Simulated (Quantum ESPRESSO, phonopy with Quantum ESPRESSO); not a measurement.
# SiC (F-43m): thermal conductivity from displaced supercells, part 5 of 5

Wanted: κ(T) of SiC with its sensitivity to mesh, solver and scattering.

What experiment has found for this phase:
- thermal conductivity 360 W/m/K near room temperature (given in “Combining the AFLOW GIBBS and Elastic Libraries to efficiently and robustly screen thermo-mechanical properties of solids”, 2017, arXiv:1611.05714)

Quantum ESPRESSO 7.5; DFT LDA, scalar-relativistic, plane waves, GBRV ultrasoft pseudopotentials.

So far, mean eps_inf: step 5 (zone-centre response) 6.92.

**6. Forces on a displaced cell**

One atom (for the harmonic constants) or a pair of atoms (for the cubic ones) is moved by a few hundredths of an ångström; the forces on all atoms give a column of force constants. The threshold is tight because the forces are small.

System of this step: SiC. The cell holds 54 atoms: 27 Si and 27 C. Cell: a = 9.181 Å, b = 9.181 Å, c = 9.181 Å, α = 60.0°, β = 60.0°, γ = 60.0°. It derives from SiC, repeated 3×3×3.

File disp-00001.in:

```
 &control
    calculation='scf',
    prefix='x',
    outdir='./tmp',
    pseudo_dir='./pseudo',
    tprnfor=.true.,
    disk_io='none',
 /
 &system
    ibrav=0,
    nat=54,
    ntyp=2,
    ecutwfc=45.0,
    ecutrho=270.0,
    occupations='fixed',
    nbnd=110,
 /
 &electrons
    conv_thr=1.0d-11,
    mixing_beta=0.7,
    electron_maxstep=100,
 /
ATOMIC_SPECIES
 Si     28.0850  Si.upf
 C      12.0110  C.upf
CELL_PARAMETERS angstrom
     0.000000000    6.492000000    6.492000000
     6.492000000    0.000000000    6.492000000
     6.492000000    6.492000000    0.000000000
ATOMIC_POSITIONS crystal
 Si     0.002178394   0.000000000   0.000000000
 Si     0.333333333   0.000000000   0.000000000
 Si     0.666666667   0.000000000   0.000000000
 Si     0.000000000   0.333333333   0.000000000
 Si     0.333333333   0.333333333   0.000000000
 Si     0.666666667   0.333333333   0.000000000
 Si     0.000000000   0.666666667   0.000000000
 Si     0.333333333   0.666666667   0.000000000
 Si     0.666666667   0.666666667   0.000000000
 Si     0.000000000   0.000000000   0.333333333
 Si     0.333333333   0.000000000   0.333333333
 Si     0.666666667   0.000000000   0.333333333
 Si     0.000000000   0.333333333   0.333333333
 Si     0.333333333   0.333333333   0.333333333
 Si     0.666666667   0.333333333   0.333333333
 Si     0.000000000   0.666666667   0.333333333
 Si     0.333333333   0.666666667   0.333333333
 Si     0.666666667   0.666666667   0.333333333
 Si     0.000000000   0.000000000   0.666666667
 Si     0.333333333   0.000000000   0.666666667
 Si     0.666666667   0.000000000   0.666666667
 Si     0.000000000   0.333333333   0.666666667
 Si     0.333333333   0.333333333   0.666666667
 Si     0.666666667   0.333333333   0.666666667
 Si     0.000000000   0.666666667   0.666666667
 Si     0.333333333   0.666666667   0.666666667
 Si     0.666666667   0.666666667   0.666666667
 C      0.083333333   0.083333333   0.083333333
 C      0.416666667   0.083333333   0.083333333
 C      0.750000000   0.083333333   0.083333333
 C      0.083333333   0.416666667   0.083333333
 C      0.416666667   0.416666667   0.083333333
 C      0.750000000   0.416666667   0.083333333
 C      0.083333333   0.750000000   0.083333333
 C      0.416666667   0.750000000   0.083333333
 C      0.750000000   0.750000000   0.083333333
 C      0.083333333   0.083333333   0.416666667
 C      0.416666667   0.083333333   0.416666667
 C      0.750000000   0.083333333   0.416666667
 C      0.083333333   0.416666667   0.416666667
 C      0.416666667   0.416666667   0.416666667
 C      0.750000000   0.416666667   0.416666667
 C      0.083333333   0.750000000   0.416666667
 C      0.416666667   0.750000000   0.416666667
 C      0.750000000   0.750000000   0.416666667
 C      0.083333333   0.083333333   0.750000000
 C      0.416666667   0.083333333   0.750000000
 C      0.750000000   0.083333333   0.750000000
 C      0.083333333   0.416666667   0.750000000
 C      0.416666667   0.416666667   0.750000000
 C      0.750000000   0.416666667   0.750000000
 C      0.083333333   0.750000000   0.750000000
 C      0.416666667   0.750000000   0.750000000
 C      0.750000000   0.750000000   0.750000000
K_POINTS automatic
 3 3 3 0 0 0
```

Command:

```sh
> OMP_NUM_THREADS=1 mpirun -n 4 pw.x -nk 4 -in disp-00001.in > disp-00001.out
```

What it wrote:

```text
[banner, memory and clock lines left out]
Program PWSCF v.7.5

     Message from routine setup:
     using ibrav=0 with symmetry is DISCOURAGED, use correct ibrav instead

     G-vector sticks info

     bravais-lattice index     =            0
     lattice parameter (alat)  =      17.3497  a.u.
     unit-cell volume          =    3692.8539 (a.u.)^3
     number of atoms/cell      =           54
     number of atomic types    =            2
     number of electrons       =       216.00
     number of Kohn-Sham states=          110
     kinetic-energy cutoff     =      45.0000  Ry
     charge density cutoff     =     270.0000  Ry
     scf convergence threshold =      1.0E-11
     mixing beta               =       0.7000
     number of iterations used =            8  plain     mixing
     Exchange-correlation= SLA  PZ   NOGX NOGC
                           (   1   1   0   0   0   0   0)

     celldm(1)=  17.349716  celldm(2)=   0.000000  celldm(3)=   0.000000
     celldm(4)=   0.000000  celldm(5)=   0.000000  celldm(6)=   0.000000

     crystal axes: (cart. coord. in units of alat)
               a(1) = (   0.000000   0.707107   0.707107 )
               a(2) = (   0.707107   0.000000   0.707107 )
               a(3) = (   0.707107   0.707107   0.000000 )

     reciprocal axes: (cart. coord. in units 2 pi/alat)
               b(1) = ( -0.707107  0.707107  0.707107 )
               b(2) = (  0.707107 -0.707107  0.707107 )
               b(3) = (  0.707107  0.707107 -0.707107 )

     PseudoPot. # 1 for Si read from file:
     ./pseudo/Si.upf
     Pseudo is Ultrasoft + core correction, Zval =  4.0
     Using radial grid of  899 points,  6 beta functions with:
                l(1) =   0
                l(2) =   0
                l(3) =   1
                l(4) =   1
                l(5) =   2
                l(6) =   2
     Q(r) pseudized with  8 coefficients,  rinner =    0.900   0.900   0.900
                                                       0.900   0.900

     PseudoPot. # 2 for C  read from file:
     ./pseudo/C.upf
     Pseudo is Ultrasoft + core correction, Zval =  4.0
     Using radial grid of  721 points,  4 beta functions with:
                l(1) =   0
                l(2) =   0
                l(3) =   1
                l(4) =   1
     Q(r) pseudized with  8 coefficients,  rinner =    1.100   1.100   1.100

     atomic species   valence    mass     pseudopotential
     Si                4.00    28.08500     Si( 1.00)
     C                 4.00    12.01100     C ( 1.00)

      2 Sym. Ops. (no inversion) found

   Cartesian axes

     site n.     atom                  positions (alat units)
         1        Si     tau(   1) = (   0.0000000   0.0015404   0.0015404  )
         2        Si     tau(   2) = (   0.0000000   0.2357023   0.2357023  )
         3        Si     tau(   3) = (   0.0000000   0.4714045   0.4714045  )
         4        Si     tau(   4) = (   0.2357023   0.0000000   0.2357023  )
         5        Si     tau(   5) = (   0.2357023   0.2357023   0.4714045  )
         6        Si     tau(   6) = (   0.2357023   0.4714045   0.7071068  )
         7        Si     tau(   7) = (   0.4714045   0.0000000   0.4714045  )
         8        Si     tau(   8) = (   0.4714045   0.2357023   0.7071068  )
         9        Si     tau(   9) = (   0.4714045   0.4714045   0.9428090  )
        10        Si     tau(  10) = (   0.2357023   0.2357023   0.0000000  )
[...]
23        Si     tau(  23) = (   0.7071068   0.7071068   0.4714045  )
        24        Si     tau(  24) = (   0.7071068   0.9428090   0.7071068  )
        25        Si     tau(  25) = (   0.9428090   0.4714045   0.4714045  )
        26        Si     tau(  26) = (   0.9428090   0.7071068   0.7071068  )
        27        Si     tau(  27) = (   0.9428090   0.9428090   0.9428090  )
        28        C      tau(  28) = (   0.1178511   0.1178511   0.1178511  )
        29        C      tau(  29) = (   0.1178511   0.3535534   0.3535534  )
        30        C      tau(  30) = (   0.1178511   0.5892557   0.5892557  )
        31        C      tau(  31) = (   0.3535534   0.1178511   0.3535534  )
        32        C      tau(  32) = (   0.3535534   0.3535534   0.5892557  )
        33        C      tau(  33) = (   0.3535534   0.5892557   0.8249579  )
        34        C      tau(  34) = (   0.5892557   0.1178511   0.5892557  )
        35        C      tau(  35) = (   0.5892557   0.3535534   0.8249579  )
        36        C      tau(  36) = (   0.5892557   0.5892557   1.0606602  )
        37        C      tau(  37) = (   0.3535534   0.3535534   0.1178511  )
[...]
50        C      tau(  50) = (   0.8249579   0.8249579   0.5892557  )
        51        C      tau(  51) = (   0.8249579   1.0606602   0.8249579  )
        52        C      tau(  52) = (   1.0606602   0.5892557   0.5892557  )
        53        C      tau(  53) = (   1.0606602   0.8249579   0.8249579  )
        54        C      tau(  54) = (   1.0606602   1.0606602   1.0606602  )

     number of k points=    10
                       cart. coord. in units 2pi/alat
        k(    1) = (   0.0000000   0.0000000   0.0000000), wk =   0.0740741
        k(    2) = (   0.2357023   0.2357023  -0.2357023), wk =   0.2962963
[...]
Davidson diagonalization with overlap
     ethr =  1.68E-08,  avg # of iterations =  2.6

     total energy              =    -572.41252257 Ry
     estimated scf accuracy    <       0.00000060 Ry

     iteration # 10     ecut=    45.00 Ry     beta= 0.70
     Davidson diagonalization with overlap
     ethr =  2.79E-10,  avg # of iterations =  6.4

     total energy              =    -572.41252378 Ry
     estimated scf accuracy    <       0.00000151 Ry

     iteration # 11     ecut=    45.00 Ry     beta= 0.70
     Davidson diagonalization with overlap
     ethr =  2.79E-10,  avg # of iterations =  2.0

     total energy              =    -572.41252374 Ry
     estimated scf accuracy    <       0.00000029 Ry

     iteration # 12     ecut=    45.00 Ry     beta= 0.70
     Davidson diagonalization with overlap
     ethr =  1.34E-10,  avg # of iterations =  2.0

     total energy              =    -572.41252381 Ry
     estimated scf accuracy    <          1.1E-09 Ry

     iteration # 13     ecut=    45.00 Ry     beta= 0.70
     Davidson diagonalization with overlap
     ethr =  5.06E-13,  avg # of iterations =  6.4

     total energy              =    -572.41252381 Ry
     estimated scf accuracy    <          2.5E-09 Ry

     iteration # 14     ecut=    45.00 Ry     beta= 0.70
     Davidson diagonalization with overlap
     ethr =  5.06E-13,  avg # of iterations =  2.0

     total energy              =    -572.41252381 Ry
     estimated scf accuracy    <          5.1E-10 Ry

     iteration # 15     ecut=    45.00 Ry     beta= 0.70
     Davidson diagonalization with overlap
     ethr =  2.38E-13,  avg # of iterations =  2.0

     total energy              =    -572.41252381 Ry
     estimated scf accuracy    <          3.7E-11 Ry

     iteration # 16     ecut=    45.00 Ry     beta= 0.70
     Davidson diagonalization with overlap
     ethr =  1.00E-13,  avg # of iterations =  1.0

     End of self-consistent calculation

          k = 0.0000 0.0000 0.0000 ( 18883 PWs)   bands (ev):

    -6.0008  -3.9025  -3.8885  -3.8853  -3.8852  -3.8852  -3.8852  -3.8820
    -3.8692  -3.1738  -3.1635  -3.1626  -3.1625  -3.1616  -3.1512  -1.2312
    -1.2079  -1.2059  -1.2054  -1.2048  -1.2042  -1.2042  -1.2036  -1.2030
    -1.2025  -1.2005  -1.1771   2.3767   2.3846   2.3853   2.3888   2.3900
     2.3915   2.3915   2.3930   2.3940   2.3974   2.3982   2.4057   3.2480
     3.2504   3.2566   3.2569   3.2570   3.2570   3.2632   3.2656   3.7064
     3.7109   3.7178   3.7199   3.7201   3.7209   3.7210   3.7219   3.7220
     3.7242   3.7314   3.7355   4.4493   4.4559   4.4561   4.4563   4.4564
     4.4632   6.8181   6.8245   6.8245   6.8288   6.8300   6.8302   6.8302
     6.8303   6.8316   6.8356   6.8356   6.8415   7.2638   7.2692   7.2699
[...]
8.6511   9.4759   9.4793   9.4830  12.0662  12.0773

          k = 0.2357 0.2357-0.2357 ( 18843 PWs)   bands (ev):

[...]
8.9563   8.9620   9.3123   9.3181  11.9456  11.9532

          k = 0.4714 0.0000-0.0000 ( 18822 PWs)   bands (ev):

[...]
9.0425   9.0460   9.0461   9.0492  10.9263  13.2873

          k =-0.0000-0.4714 0.4714 ( 18798 PWs)   bands (ev):

[...]
8.6018   8.7060   8.7062   9.3712  11.4112  12.3191

          k =-0.2357 0.2357 0.2357 ( 18843 PWs)   bands (ev):

[...]
8.9561   8.9593   9.3121   9.3152  11.9474  11.9553

          k = 0.2357 0.2357 0.2357 ( 18843 PWs)   bands (ev):

[...]
8.9586   8.9620   9.3150   9.3186  11.9457  11.9527

          k =-0.0000 0.4714 0.0000 ( 18822 PWs)   bands (ev):

[...]
9.0386   9.0438   9.0480   9.0541  10.9263  13.2858

          k =-0.0000-0.4714-0.4714 ( 18798 PWs)   bands (ev):

[...]
8.6019   8.7028   8.7094   9.3711  11.4112  12.3192

          k =-0.4714-0.0000-0.4714 ( 18798 PWs)   bands (ev):

[...]
8.6043   8.7022   8.7075   9.3738  11.4115  12.3162

          k = 0.4714 0.0000-0.4714 ( 18798 PWs)   bands (ev):

[...]
5.6977   6.1328   6.1364   6.1375   6.1430   6.2501   6.2538   6.2997
     6.3043   6.3066   6.3172   6.3648   6.3972   6.3986   6.4006   6.4040
     6.6805   6.6859   7.0240   7.0272   7.2188   7.2438   7.2541   7.3694
     7.3717   7.5021   7.5055   7.5066   7.5156   7.9616   7.9628   7.9663
     7.9708   8.1763   8.1869   8.2466   8.4012   8.4117   8.4932   8.5024
     8.5998   8.7044   8.7102   9.3687  11.4109  12.3179

     highest occupied, lowest unoccupied level (ev):     9.4830   10.9263

!    total energy              =    -572.41252381 Ry
     estimated scf accuracy    <          5.2E-12 Ry

     The total energy is the sum of the following terms:
     one-electron contribution =     154.30485306 Ry
     hartree contribution      =      62.06803854 Ry
     xc contribution           =    -219.72645194 Ry
     ewald contribution        =    -569.05896348 Ry

     convergence has been achieved in  16 iterations

     Forces acting on atoms (cartesian axes, Ry/au):

     atom    1 type  1   force =    -0.00048856   -0.01436961   -0.01436961
     atom    2 type  1   force =    -0.00026931    0.00151180    0.00151180
     atom    3 type  1   force =     0.00027578    0.00148093    0.00148093
     atom    4 type  1   force =     0.00098734   -0.00097359    0.00077828
     atom    5 type  1   force =     0.00000228    0.00030103    0.00030260
     atom    6 type  1   force =    -0.00099134    0.00078023   -0.00097738
     atom    7 type  1   force =     0.00071390   -0.00069625    0.00051136
     atom    8 type  1   force =    -0.00071977    0.00050209   -0.00070998
     atom    9 type  1   force =    -0.00000143    0.00030034    0.00030336
     atom   10 type  1   force =     0.00098734    0.00077828   -0.00097359
[...]
atom   50 type  2   force =    -0.00000108   -0.00008177   -0.00008260
     atom   51 type  2   force =     0.00006606   -0.00015102    0.00023769
     atom   52 type  2   force =    -0.00014997    0.00000532    0.00000532
     atom   53 type  2   force =     0.00014828    0.00000857    0.00000857
     atom   54 type  2   force =     0.00000078   -0.00003374   -0.00003374

     Total force =     0.023280     Total SCF correction =     0.000003
     Message from routine punch:
     Nothing written, as per user request (disk_io='none')
```

Run time: 12 min. Hardware: 4 MPI ranks of Arm Neoverse V2, shared host.

This step gave:

```
gap on the k-mesh : 1.443 eV
```

At this level the gap is 1.44 eV on the k-mesh of the self-consistent run, which can miss the band edges.

**7. Harmonic constants from the forces**

This step: DFT LDA, scalar-relativistic, plane waves, GBRV ultrasoft pseudopotentials (phonopy with Quantum ESPRESSO 4.10.0 / 7.5).

It took 12 min on 8 threads.

This step gave:

```
point group                              : -43m
highest frequency                        : 974.3 cm⁻¹
Debye temperature from the second moment : 1190 K
lowest frequency on the path             : 0 cm⁻¹
zero-point energy                        : 0.2222 eV/cell
Γ frequencies                            : 0, 0, 0, 798.9, 798.9, 798.9 cm⁻¹ (negative: imaginary)
```

Phonopy, LO-TO term from ph.x's tensors. The phonon branches at the labelled points (cm⁻¹):

```
    point  branch 1  branch 2  branch 3  branch 4  branch 5  branch 6
        Γ         0         0         0       799       799       974
  halfway       269       269       402       782       782       923
        X       371       371       625       772       772       853
  halfway       367       396       609       770       772       854
        U       353       446       568       765       766       860
jump to K       353       446       568       765       766       860
  halfway       215       314       427       779       795       899
        Γ         0         0         0       799       799       974
  halfway       189       189       408       786       786       924
        L       268       268       610       772       772       849
  halfway       322       392       568       769       770       856
        W       398       440       552       756       778       856
  halfway       384       399       594       764       775       854
        X       371       371       625       772       772       853
```

The phonon branches as a text plot (rows in cm⁻¹):

```
    954 |*****                     *********
    913 |     ****              ***         ***
    873 |         **************               **    ************
    832 |                                        ****
    792 |***************    **************************  *********
    751 |              *********                    ************
    710 |
    670 |
    629 |            **                          *             **
    589 |          **  ***                      * ****       **
    548 |         *       **                   *      *******
    507 |                   **
    467 |       **         *  **             **
    426 |               *** **  *           *          ******
    386 |     **     ***      **                      * *********
    345 |         ***   ****     **                  * *
    304 |    *  **          **  *          *        ***
    264 |     **              ** ****          ******
    223 |  ***                  *        **  **
    183 |                        ****       *
    142 |  **                        *     *
    101 | *                        ***  ***
     61 | *                          *  *
     20 |*                            **
         Γ           X  U|K            Γ         L        W     X
```

The modes has structure finer than the step of the table below, so its rows give means over 25 cm⁻¹, whole bins alone (the curve runs from -10 to 1011 cm⁻¹). Peaks (cm⁻¹: height): C 773.7: 0.0572, 857.2: 0.0272; Si 356.2: 0.0102, 555.3: 0.0118, 773.7: 0.0132, 863.6: 0.00229.

Phonopy on the run's constants, 21x21x21 mesh, Gaussian sigma 7.3 cm⁻¹. The modes by wavenumber; means over each step; values in 1/cm⁻¹/cell:

| wavenumber (cm⁻¹) | C | Si |
| --- | --- | --- |
| 25 | 7.7e-6 | 1.9e-5 |
| 50 | 3.6e-5 | 8.7e-5 |
| 75 | 9.7e-5 | 2.3e-4 |
| 100 | 1.3e-4 | 3.2e-4 |
| 125 | 2.6e-4 | 6.3e-4 |
| 150 | 3.7e-4 | 9.1e-4 |
| 175 | 5.0e-4 | 0.00127 |
| 200 | 7.3e-4 | 0.00191 |
| 225 | 9.8e-4 | 0.00264 |
| 250 | 0.00145 | 0.00417 |
| 275 | 0.00206 | 0.00640 |
| 300 | 0.00219 | 0.00739 |
| 325 | 0.00223 | 0.00840 |
| 350 | 0.00219 | 0.00971 |
| 375 | 0.00172 | 0.00898 |
| 400 | 0.00115 | 0.00614 |
| 425 | 0.00104 | 0.00588 |
| 450 | 8.0e-4 | 0.00446 |
| 475 | 4.9e-4 | 0.00197 |
| 500 | 5.6e-4 | 0.00255 |
| 525 | 6.8e-4 | 0.00487 |
| 550 | 7.0e-4 | 0.0103 |
| 575 | 3.3e-4 | 0.00671 |
| 600 | 8.2e-5 | 0.00276 |
| 625 | 5.8e-6 | 4.3e-4 |
| 650 | 0 | 3.4e-6 |
| 675 | 0 | 0 |
| 700 | 0 | 0 |
| 725 | 1.1e-5 | 4.6e-7 |
| 750 | 0.00820 | 0.00136 |
| 775 | 0.0453 | 0.0108 |
| 800 | 0.0107 | 0.00356 |
| 825 | 1.8e-4 | 2.2e-5 |
| 850 | 0.0148 | 0.00112 |
| 875 | 0.0124 | 0.00153 |
| 900 | 0.00378 | 9.9e-4 |
| 925 | 0.00225 | 7.8e-4 |
| 950 | 0.00128 | 5.1e-4 |
| 975 | 3.1e-4 | 1.3e-4 |

Harmonic. Thermo, by row:

```csv
T (K),F_vib (meV/atom),S (J/mol-atom/K),C_V (J/mol-atom/K)
0,111.1,0,0
50,111.1,0.083,0.285
100,110.9,0.791,2.276
150,110.2,2.254,5.194
200,108.5,4.163,8.211
250,105.8,6.303,11.01
300,102,8.531,13.42
350,96.96,10.75,15.4
400,90.83,12.92,16.99
450,83.59,14.99,18.26
500,75.3,16.97,19.27
550,66.01,18.85,20.09
600,55.78,20.63,20.75
650,44.65,22.31,21.29
700,32.68,23.9,21.73
750,19.89,25.42,22.11
800,6.35,26.85,22.42
850,-7.93,28.22,22.69
900,-22.89,29.52,22.91
950,-38.52,30.77,23.11
1000,-54.77,31.96,23.28
```

No LO-TO term. Modes at Γ, with each element's share of the kinetic energy:

```csv
mode,frequency (cm⁻¹),symmetry,Si %,C %
1,0.0,T2,70,30
2,0.0,T2,70,30
3,0.0,T2,70,30
4,798.9,T2,30,70
5,798.9,T2,30,70
6,798.9,T2,30,70
```

Displacements in mode 6 (798.9 cm⁻¹), the largest set to 1:
```
Si1  0.00 -0.43  0.09
C2   0.00  1.00 -0.22
```

No mode is imaginary beyond numerical noise along the path.

The time given is that of the 2 pw.x runs on displaced cells behind this step.

**8. Summary of results**

* κ at 300 K: not obtained

What this shows: The third-order batch did not finish on sound settings.

Comparison with the measured values:

| quantity | measured | LDA GBRV ultrasoft, Quantum ESPRESSO |
| --- | --- | --- |
| lattice constant a (Å) | 4.357 | 4.328 (-0.7 %) |
| ε∞ (mean of the tensor) | 6.49 | 6.92 (+6.7 %) |

Measured values from arxiv:1210.3244 (2012) and arxiv:astro-ph/9903031 (1999).

**Verdict.** The lattice constant a is off by -0.7 %: good agreement. The ε∞ is off by +6.7 %: good agreement. The grades are ours: good and fair within 0.7 and 1.5 % for the lattice constant a and 7 and 18 % for the ε∞. Zero-point motion and thermal expansion are not in the computed lattice constants.

[Logs are printed without paths, hosts, clocks, repeated set-up lines and the standing remarks that a program may print on its own settings, such as how far it seeks lower states.]

[Hosts, paths, dates, database ids (printed as entryN), source tags and the programs' standing remarks are cut or masked in the printed files.]

[A step with changed settings may run another functional than the one named; its input shows which.]

[Of the runs on displaced cells, only some may be shown.]
